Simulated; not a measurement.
# How well the gap of ZnSe (Stilleite) can be computed

Aim: a best estimate of the quasiparticle gap of ZnSe (Stilleite), with each correction and its cost laid out.

Method: density functionals, hybrids, G0W0, plane waves, PAW.

**What was measured.**

- Gap 2.695 ± 0.003 eV: excitonic gap from free-exciton PL, not corrected for exciton binding; photoluminescence; 300 K; bulk crystal (Bridgman-grown crystal, polished and etched) (“Alloy Disordering Effects on the Thermal Conductivity and Energy Gap Temperature Dependence of Cd1−xZnxSe Ternary Crystals Grown by the Bridgman Method”, 2023, pmc:10253836).

**1. Set-up**

The structure is cubic, space group F-43m (No. 216). Conventional cell: a = 5.668 Å, b = 5.668 Å, c = 5.668 Å, α = 90.00°, β = 90.00°, γ = 90.00°. Nearest to Zn lie 4 Se at 2.45 Å. Nearest to Se lie 4 Zn at 2.45 Å. Farther neighbours and most contacts between anions are not listed.

The cell and positions come from the Crystallography Open Database and are kept as given unless a step says otherwise. The default PAW set here is soft_2. Its files were made with PBE.

**2. PBE bands**

The cheap functional maps the bands first; the places of the edges decide which points the dearer methods must see.

This step: DFT, PBE, plane waves, PAW.

input.yaml

```yaml
crystal:
  lattice:
    - [0.0, 2.8338, 2.8338]
    - [2.8338, 0.0, 2.8338]
    - [2.8338, 2.8338, 0.0]
  atoms:
    - { symbol: Zn, position: [0.0, 0.0, 0.0] }
    - { symbol: Se, position: [0.25, 0.25, 0.25] }
kpoints:
  mp_grid: { grid: [8, 8, 8] }
  band_path:
    path:
      - [[0.0, 0.0, 0.0], [-0.5, -0.5, 0.0], [-0.375, -0.375, 0.25]]
      - [[-0.375, 0.0, 0.375], [0.0, 0.0, 0.0], [0.0, 0.0, 0.5], [-0.5, -0.25, 0.25], [-0.5, -0.5, 0.0]]
    npoints: 10
hamiltonian:
  xc: pbe
scf:
  occupations: { method: fermi_dirac, width: 0.02 }
  n_extra_bands: 4
output:
  eigenvalues: true
  write_density: true
  write_potential: true
  elf: true
  volumetric_format: npy
```

Launch:

```sh
$ dft run input.yaml --threads 3 --pin off --max-ram 92160MiB --backend cuda --events-out ev --progress --plain --runs-dir out --devices 1 --max-vram 13GiB
```

Numbers of over 12 decimals in the logs are rounded to 6 here.

Log:

```text
scf.n_extra_bands = 4 over 14 filled bands (N_el = 28.0): the run solves 18 bands
GPUs: using 1 of 1 available (devices: 1).
Engine: dft, x86_64-unknown-linux-gnu
Pseudopotentials: kind: paw
Pseudopotential: Zn, paw, valence charge 12, recommended cutoff 420 eV (normal), Zn.paw
Pseudopotential: Se, paw, valence charge 16, recommended cutoff 420 eV (normal), Se.paw
Functional definition: PBE
  parameter kappa = 0.804
  parameter beta = 0.066725
  exchange = pbe_x(kappa = kappa, mu = beta*pi^2/3)
  correlation = pbe_c(beta = beta)
device memory: the entry about to start is reckoned to put 0.8 GiB on a device that reports 31.0 GiB free (of which the cap on the GPU budget leaves the run 13.0 GiB)
GPU FFT provider: cuFFT
GPU libraries: cuBLAS 13.8.2, cuFFT 12.4.0, cuSOLVER 12.3.4
Crystal: 2 atoms, lattice volume = 45.513 Å³
Basis set: ecut = 420 eV, 893 PW (Γ)
Bands: 18, of which v1, the nominal top of the filled ones, is band 14 counted from 1 (13 counted from 0)
Symmetry: 24 space group operations
Space group: F-43m (ITA 216), of the structure as read, at distance tolerance 3.6e-5 Å
k-points: 29 of 512 (time reversal used)
Non-local potential: Zn, projectors of the file, l = 0: 2, l = 1: 2, l = 2: 3, l = 3: 1
Non-local potential: Se, projectors of the file, l = 0: 2, l = 1: 2, l = 2: 3, l = 3: 1
PAW form: soft (Blöchl's): semilocal exchange-correlation on the pseudo side does not see the compensation charge
PAW one-centre angular grid: Zn, 590 points (default); XC on 64 Gauss nodes
PAW one-centre angular grid: Se, 590 points (default); XC on 64 Gauss nodes
Initial density: superposition of atomic densities (neutral atoms: chi_scale 0, normalization atom), corrected by the library's trained network
Initial wavefunctions: pseudopotential atomic-orbital guess
GPU buffer pool allocated for 19683 grid points (all kernels)
GPU transforms: local potential and band sums: pruned to the plane-wave sphere, on 25×27×27
Functional: x = pbe(κ = 0.804, μ = 0.219515), c = pbe(β = 0.066725)
SCF iter   1: F=—  HF=-8789.526300 eV  |F-HF|=—  |Δ(HF+E_count)|=         —  Δρ=8.03e-4  dr2=4.30e-4  ethr=1.77e-3  ⟨swp⟩=5.7  Hψ=2664  notcnv=0
preconditioner: auto → none  [insulator: Δε(μ)=1.281 eV  Ē_g=11.918 eV  σ=0.020 eV  W_gap=1.00  n_scr=14 (ndim 8)  ℏωp=23.4 eV  f_vac=0.121  D(μ)=0.00/eV (n_scr^D=0)  ε∞_Penn≈4.8]
SCF iter   2: F=—  HF=-8789.526210 eV  |F-HF|=—  |Δ(HF+E_count)|=   9.05e-5  Δρ=3.61e-4  dr2=3.15e-5  ethr=1.53e-6  ⟨swp⟩=2.1  Hψ=1248  notcnv=0
SCF iter   3: F=—  HF=-8789.526286 eV  |F-HF|=—  |Δ(HF+E_count)|=   7.66e-5  Δρ=1.62e-4  dr2=6.42e-6  ethr=1.12e-7  ⟨swp⟩=2.0  Hψ=832  notcnv=0
SCF iter   4: F=—  HF=-8789.526288 eV  |F-HF|=—  |Δ(HF+E_count)|=   1.39e-6  Δρ=7.79e-5  dr2=1.08e-6  ethr=2.29e-8  ⟨swp⟩=2.0  Hψ=754  notcnv=0
SCF iter   5: F=—  HF=-8789.526291 eV  |F-HF|=—  |Δ(HF+E_count)|=   3.54e-6  Δρ=1.52e-5  dr2=1.35e-7  ethr=3.85e-9  ⟨swp⟩=2.0  Hψ=928  notcnv=0
SCF iter   6: F=-8789.526291 eV  HF=-8789.526291 eV  |F-HF|=1.02e-8  |Δ(HF+E_count)|=   5.19e-8  Δρ=4.24e-6  dr2=5.93e-9  ethr=3.57e-10  ⟨swp⟩=4.0  Hψ=1953  notcnv=0
SCF 1 converged in 6 iterations: F = -8789.526291 eV  dr2 = 5.93e-9
[...]
device memory: the entry about to start is reckoned to put 1.0 GiB on a device that reports 34.0 GiB free (of which the cap on the GPU budget leaves the run 13.0 GiB)
NSCF: frozen V_eff on 62 k-points, pencils in batches of 32, up to order 80
SCF converged after 6 iterations
Free energy (F): -8789.526291 eV
Harris-Foulkes:  -8789.526291 eV  (|F-HF|=1.02e-8)
Internal energy: -8789.526291 eV  (E = F + TS)
E sigma→0 (E₀):  -8789.526291 eV
Fermi energy:    7.433540 eV
--- Per-component energies (eV) ---
  E_band       = -381.437634
  E_kinetic    = 250.143562
  E_local      = -4390.918575  (includes V_loc(G=0)·N_el)
  E_nonlocal   = 18.351885
  E_hartree    = 2034.686659
  E_xc         = -241.517831
  E_vxc        = -150.310913  (∫ρ·V_xc dr)
  E_paw        = -3739.328257  (= ΣΔE_a)
  E_vpaw       = -178.075847  (= ΣTr[D̂ρ^β])
  E_aug_tail   = -0.000889  (compensation charges beyond the density's cutoff)
  E_ewald      = -2720.942845
  E_smearing   = -0.000000  (= −TS)
  E_closure    = 0.000000  (closes the sum)
  Σ components = -8789.526291   (vs F -8789.526291, Δ=0.00e0)
--- Band table (eV; the first three rows and the last of 29) ---
  k-point 0: bands = [... 10 lower, 0.6112, 6.7785, 6.7785, 6.7785, 8.0666, 12.5892, 12.5892, 12.5892]
  k-point 1: bands = [... 10 lower, 0.6098, 5.4625, 6.6266, 6.6266, 9.0519, 12.5287, 12.8428, 12.8428]
  k-point 2: bands = [... 10 lower, 0.6112, 3.7350, 6.3020, 6.3020, 9.5268, 13.2210, 13.2210, 13.3433]
  k-point 28: bands = [... 10 lower, 0.9106, 2.0961, 4.0184, 4.1172, 12.2611, 12.3314, 13.7486, 14.4919]
```

The job ended after 6.8 s (1 × NVIDIA H100 80GB HBM3 (shared by 6 runs) with 3 threads of AMD EPYC 7R13 (Zen 3), shared host; peak memory 0.91 GiB).

Reading the cycles: dr2 is the Hartree energy of the density residual (eV), the measure of convergence; HF is the Harris–Foulkes estimate of the energy, which meets the free energy F at convergence.

This step gave:

```
filled bands         : 14
gap                  : 1.288 eV
valence top at       : Γ
conduction bottom at : Γ
least direct gap     : 1.288 eV
```

The gap is direct, at Γ.

Electronic bands along the path, in eV, zero at the top of the highest nominally filled band:

```tsv
point	band 11	band 12	band 13	band 14	band 15	band 16	band 17	band 18
Γ	-6.17	0.00	0.00	0.00	1.29	5.81	5.81	5.81
halfway	-6.14	-2.88	-1.25	-1.25	3.93	4.03	8.03	8.03
X	-5.99	-4.75	-2.18	-2.18	2.99	3.47	10.73	11.25
halfway	-5.95	-4.74	-2.56	-2.08	3.26	4.06	9.96	10.51
U	-5.90	-4.71	-3.08	-1.79	3.59	5.60	9.05	9.27
jump to K	-5.90	-4.71	-3.08	-1.79	3.59	5.60	9.05	9.27
halfway	-6.15	-3.33	-1.74	-0.50	3.79	5.96	6.66	6.69
Γ	-6.17	0.00	0.00	0.00	1.29	5.81	5.81	5.81
halfway	-6.17	-3.04	-0.48	-0.48	2.75	6.44	6.44	6.56
L	-6.01	-5.23	-0.87	-0.87	2.55	6.39	6.39	8.57
halfway	-5.96	-4.89	-2.41	-1.46	4.23	5.55	7.41	8.67
W	-5.87	-4.68	-2.76	-2.66	5.48	5.55	6.97	7.71
halfway	-5.93	-4.72	-2.48	-2.44	3.88	4.29	9.22	9.30
X	-5.99	-4.75	-2.18	-2.18	2.99	3.47	10.73	11.25
```

Electrostatic potential energy in the ac plane of a cell with a along [110], b along [-110] and c along [001] of the cube at fractional y = 0.000, with atoms of Zn and Se within 0.2 Å of it. With pseudopotentials it is smooth inside the atoms' cores, unlike the true potential.

Values in eV, 8 rows by 16 columns, each cell a mean:
```
-26 -11   4  -1  -3   3  -3 -23 -26 -11   4  -1  -3   3  -3 -23
  4   6  -7  -5  -3 -10   4   5   4   6  -7  -5  -3 -10   4   5
 11   9  -4  -8  -6  -9   7  11  11   9  -4  -8  -6  -9   7  11
 12  11   9   4   3   7  11  11  12  11   9   4   3   7  11  11
 12  11  11  11  11  11  11  12  12  11  11  11  11  11  11  12
 10  11  11  11  11  11  11  11  10  11  11  11  11  11  11  11
 -2   5  10  11  11  10   7   0  -2   5  10  11  11  10   7   0
-29 -15   6  10  10   8  -6 -27 -29 -15   6  10  10   8  -6 -27
```
Columns run along a (8.0 Å; values clipped at the 3rd and 97th percentile), rows up along c (5.7 Å), edges of the conventional cell, whose origin can differ from the input's. Atoms in or near the plane, at fractional coordinates: Zn at (0.50, 0.00), Zn at (0.00, 0.00), Se at (0.75, 0.75), Se at (0.25, 0.75).

Valence density in the ac plane of a cell with a along [110], b along [-110] and c along [001] of the cube at fractional y = 0.000, with atoms of Zn and Se within 0.2 Å of it. It is the smooth field of the valence electrons, not physical close to the nuclei.

Ten steps, logarithmic in the rise over the least value, from '0' (0 e/Å³) to '9' (35 e/Å³), each cell a mean:
```
8521111113785211111137
3212233212332122332123
1112576321111125763211
0013798421000137984210
0012587310000125873100
0001233210000012332100
0000111100000001111000
0000000000000000000000
0000000000000000000000
0000000000000000000000
0000000000000000000000
0000000000000000000000
2100000001121000000011
6310000002563100000025
9620000014896200000148
```
Columns run along a (8.0 Å), rows up along c (5.7 Å), edges of the conventional cell, whose origin can differ from the input's. Atoms in or near the plane, at fractional coordinates: Zn at (0.50, 0.00), Zn at (0.00, 0.00), Se at (0.75, 0.75), Se at (0.25, 0.75).

**3. LDA**

Another semilocal functional, at almost no cost, to see the spread among them.

This step: DFT, LDA, plane waves, PAW.

input.yaml

```yaml
crystal:
  lattice:
    - [0.0, 2.8338, 2.8338]
    - [2.8338, 0.0, 2.8338]
    - [2.8338, 2.8338, 0.0]
  atoms:
    - { symbol: Zn, position: [0.0, 0.0, 0.0] }
    - { symbol: Se, position: [0.25, 0.25, 0.25] }
kpoints:
  mp_grid: { grid: [8, 8, 8] }
  band_path:
    path:
      - [0.0, 0.0, 0.0]
      - [-0.5, -0.5, 0.0]
      - [-0.375, -0.375, 0.25]
      - [-0.375, 0.0, 0.375]
      - [0.0, 0.0, 0.5]
      - [-0.5, -0.25, 0.25]
    npoints: 1
hamiltonian:
  xc: lda
scf:
  occupations: { method: fixed }
  n_extra_bands: 4
output:
  eigenvalues: true
```

Log:

```text
[...]
GPUs: using 1 of 1 available (devices: 1).
[...]
GPU FFT provider: cuFFT
GPU libraries: cuBLAS 13.8.2, cuFFT 12.4.0, cuSOLVER 12.3.4
Crystal: 2 atoms, lattice volume = 45.513 Å³
Basis set: ecut = 420 eV, 893 PW (Γ)
Bands: 18, of which v1, the nominal top of the filled ones, is band 14 counted from 1 (13 counted from 0)
Symmetry: 24 space group operations
[...]
Fermi energy:    6.453830 eV
[...]
--- Band table (eV; the first three rows and the last of 29) ---
  k-point 0: bands = [... 10 lower, 0.1559, 6.4538, 6.4538, 6.4538, 7.4856, 12.1702, 12.1702, 12.1702]
  k-point 1: bands = [... 10 lower, 0.1545, 5.0707, 6.3003, 6.3003, 8.5333, 12.0802, 12.4244, 12.4244]
  k-point 2: bands = [... 10 lower, 0.1559, 3.3368, 5.9731, 5.9731, 9.0120, 12.8032, 12.8032, 12.8548]
  k-point 28: bands = [... 10 lower, 0.4567, 1.7071, 3.6551, 3.7583, 11.8004, 11.8981, 13.2622, 14.0196]
[key lines of the parts left out:]
SCF converged after 6 iterations
Free energy (F): -8630.823861 eV
```

The job ended after 4.3 s (1 × NVIDIA H100 80GB HBM3 (shared by 6 runs) with 3 threads; peak memory 0.88 GiB; 4.4 s of CPU time).

Numbers from this step:

```
gap                  : 1.032 eV
valence top at       : Γ
conduction bottom at : Γ
least direct gap     : 1.032 eV
```

The gap stands −0.26 eV against PBE.

**4. PBE+SOC**

The many-body steps leave out spin-orbit coupling, so its effect is taken from a two-component run, with twice the bands.

This step: DFT, PBE with spin-orbit coupling, plane waves, PAW.

Edit input.yaml of step 3 so:

```diff
@@ -20,6 +20,9 @@
 hamiltonian:
-  xc: lda
+  xc: pbe
 scf:
-  occupations: { method: fixed }
-  n_extra_bands: 4
+  occupations: { method: fermi_dirac, width: 0.02 }
+  n_extra_bands: 8
+magnetization:
+  noncollinear: true
+  spin_orbit: true
 output:
```

Log:

```text
[...]
GPUs: using 1 of 1 available (devices: 1).
[...]
non-collinear run that drives no moment, with spin-orbit: no starting moment large enough to seed its density (crystal.atoms[].spin), no starting occupations that ask for one, no magnetisation constraint and no magnetic field, so the semilocal B_xc is pinned to zero
[...]
GPU FFT provider: cuFFT
[...]
k-point 0: bands = [... 24 lower, 6.9043, 6.9043, 6.9043, 6.9043, 8.0675, 8.0675, 12.4905, 12.4905, ... 4 higher]
  k-point 1: bands = [... 24 lower, 6.5131, 6.5131, 6.7444, 6.7543, 9.0549, 9.0549, 12.5220, 12.5220, ... 4 higher]
  k-point 2: bands = [... 24 lower, 6.1824, 6.1824, 6.4126, 6.4261, 9.5270, 9.5270, 13.1714, 13.1714, ... 4 higher]
  k-point 28: bands = [... 24 lower, 3.9049, 4.0812, 4.1317, 4.1484, 12.1616, 12.2586, 12.3420, 12.4150, ... 4 higher]
[key lines of the parts left out:]
SCF converged after 7 iterations
Magnetization: |M| = 0.0000 μB,  M = (+0.0000, +0.0000, +0.0000) μB
Free energy (F): -8789.757341 eV
Fermi energy:    7.492831 eV
```

Run time: 11 s. Hardware: 1 × NVIDIA H100 80GB HBM3 (shared by 6 runs) with 3 threads; peak memory 1 GiB; 21 s of CPU time.

Numbers from this step:

```yaml
gap: 1.163 eV
valence_top_at: Γ
conduction_bottom_at: Γ
least_direct_gap: 1.163 eV
```

The gap stands −0.12 eV against PBE.

**5. r2SCAN**

The meta-GGA depends on the orbitals through the kinetic-energy density, which usually opens the gap somewhat.

This step: DFT, r2SCAN, plane waves, PAW.

Edit input.yaml of step 4 so:

```diff
@@ -20,9 +20,6 @@
 hamiltonian:
-  xc: pbe
+  xc: r2scan
 scf:
-  occupations: { method: fermi_dirac, width: 0.02 }
-  n_extra_bands: 8
-magnetization:
-  noncollinear: true
-  spin_orbit: true
+  occupations: { method: fixed }
+  n_extra_bands: 4
 output:
```

Log:

```text
[...]
GPUs: using 1 of 1 available (devices: 1).
[...]
GPU FFT provider: cuFFT
GPU libraries: cuBLAS 13.8.2, cuFFT 12.4.0, cuSOLVER 12.3.4
Crystal: 2 atoms, lattice volume = 45.513 Å³
Basis set: ecut = 500 eV, 1139 PW (Γ), exchange–correlation on 120×120×120 points (64 copies of the dense FFT grid, shifted against one another)
[...]
Fermi energy:    6.465834 eV
[...]
--- Band table (eV; the first three rows and the last of 29) ---
  k-point 0: bands = [... 10 lower, 0.1756, 6.4658, 6.4658, 6.4658, 8.3290, 12.7866, 12.7866, 12.7866]
  k-point 1: bands = [... 10 lower, 0.1743, 5.2140, 6.3126, 6.3126, 9.2502, 12.7156, 13.0474, 13.0474]
  k-point 2: bands = [... 10 lower, 0.1759, 3.4323, 5.9826, 5.9826, 9.7370, 13.4260, 13.4260, 13.5518]
  k-point 28: bands = [... 10 lower, 0.4795, 1.7541, 3.6456, 3.7610, 12.2993, 12.5399, 14.0579, 14.6820]
[key lines of the parts left out:]
SCF converged after 7 iterations
Free energy (F): -8805.498602 eV
```

Elapsed: 11 s, on 1 × NVIDIA H100 80GB HBM3 (shared by 6 runs) with 3 threads; peak memory 0.93 GiB.

Numbers from this step:

- gap: 1.863 eV
- valence top at: Γ
- conduction bottom at: Γ
- least direct gap: 1.863 eV

The gap stands +0.58 eV against PBE.

**6. HSE06**

HSE06 mixes in a quarter of exact exchange at short range. Exchange couples all pairs of k points, which makes a full band path dear, so levels are read on the mesh and at chosen points.

This step: DFT, HSE06, plane waves, PAW.

Edit input.yaml of step 5 so:

```diff
@@ -9,3 +9,3 @@
 kpoints:
-  mp_grid: { grid: [8, 8, 8] }
+  mp_grid: { grid: [4, 4, 4] }
   band_path:
@@ -20,3 +20,3 @@
 hamiltonian:
-  xc: r2scan
+  xc: hse06
 scf:
```

Log:

```text
[...]
GPUs: using 1 of 1 available (devices: 1).
[...]
davidson cushion auto → on  (no smearing: the cushion is to keep the highest requested band from converging to the state above it; pin scf.eigensolver.cushion to override)
[...]
GPU FFT provider: cuFFT
GPU libraries: cuBLAS 13.8.2, cuFFT 12.4.0, cuSOLVER 12.3.4
Crystal: 2 atoms, lattice volume = 45.513 Å³
Basis set: ecut = 420 eV, 893 PW (Γ)
[...]
E sigma→0 (E₀):  -8791.126015 eV
Fermi energy:    6.145592 eV
[...]
--- Band table (eV; the first three rows and the last of 8) ---
  k-point 0: bands = [... 10 lower, -1.7879, 6.1456, 6.1456, 6.1456, 8.5827, 13.0943, 13.0943, 13.0943]
  k-point 1: bands = [... 10 lower, -1.7884, 2.9221, 5.6476, 5.6476, 10.0371, 13.7527, 13.7527, 13.8883]
  k-point 2: bands = [... 10 lower, -1.6023, 0.6161, 5.2337, 5.2337, 9.8066, 13.6405, 13.6405, 15.8767]
  k-point 7: bands = [... 10 lower, -1.4462, 1.2306, 3.1513, 3.3737, 12.5754, 13.0396, 14.3504, 14.9124]
[key lines of the parts left out:]
Free energy (F): -8791.126015 eV
```

The job ended after 18 s (1 × NVIDIA H100 80GB HBM3 (shared by 6 runs) with 3 threads; peak memory 1 GiB; 18 s of CPU time).

This step gave:

```
gap                  : 2.437 eV
valence top at       : Γ
conduction bottom at : Γ
least direct gap     : 2.437 eV
```

The gap stands +1.15 eV against PBE.

**7. PBE0**

PBE0 differs from HSE06 by long-range exchange, so the pair shows what that tail is worth.

This step: DFT, PBE0, plane waves, PAW.

Edit input.yaml of step 6 so:

```diff
@@ -20,3 +20,3 @@
 hamiltonian:
-  xc: hse06
+  xc: pbe0
 scf:
```

Log:

```text
[...]
GPUs: using 1 of 1 available (devices: 1).
[...]
GPU FFT provider: cuFFT
GPU libraries: cuBLAS 13.8.2, cuFFT 12.4.0, cuSOLVER 12.3.4
Crystal: 2 atoms, lattice volume = 45.513 Å³
Basis set: ecut = 420 eV, 893 PW (Γ)
Bands: 18, of which v1, the nominal top of the filled ones, is band 14 counted from 1 (13 counted from 0)
Symmetry: 24 space group operations
[...]
k-points: 8 of 64 (time reversal used)
[...]
E sigma→0 (E₀):  -8791.132472 eV
Fermi energy:    5.783897 eV
[...]
--- Band table (eV; the first three rows and the last of 8) ---
  k-point 0: bands = [... 10 lower, -2.2099, 5.7839, 5.7839, 5.7839, 8.8831, 13.4508, 13.4508, 13.4508]
  k-point 1: bands = [... 10 lower, -2.2107, 2.5132, 5.2806, 5.2806, 10.3629, 14.1148, 14.1148, 14.2450]
  k-point 2: bands = [... 10 lower, -2.0247, 0.1760, 4.8579, 4.8579, 10.1327, 14.0016, 14.0016, 16.2236]
  k-point 7: bands = [... 10 lower, -1.8678, 0.8010, 2.7454, 2.9741, 12.9212, 13.4133, 14.7135, 15.2667]
[key lines of the parts left out:]
Free energy (F): -8791.132472 eV
```

Elapsed: 16 s, on 1 × NVIDIA H100 80GB HBM3 (shared by 6 runs) with 3 threads; peak memory 1 GiB.

Numbers from this step:

```
gap                  : 3.099 eV
valence top at       : Γ
conduction bottom at : Γ
least direct gap     : 3.099 eV
```

The gap stands +1.81 eV against PBE.

(Continued in part 2 of 3.)

[Paths, hosts, dates, memory and timing lines, banners, echoed tables and standing remarks are left out of the program output.]

[Logs are printed without paths, hosts, clocks, repeated set-up lines and the standing remarks that a program may print on its own settings, such as how far it seeks lower states.]

[Runs of the session that timed out or met a known fault of the program may be left out.]

[Cells called generated may have been cut or substituted from an entry of the Crystallography Open Database or the Materials Project.]

[Hosts, paths, dates, database ids (printed as entryN), source tags and the programs' standing remarks are cut or masked in the printed files.]
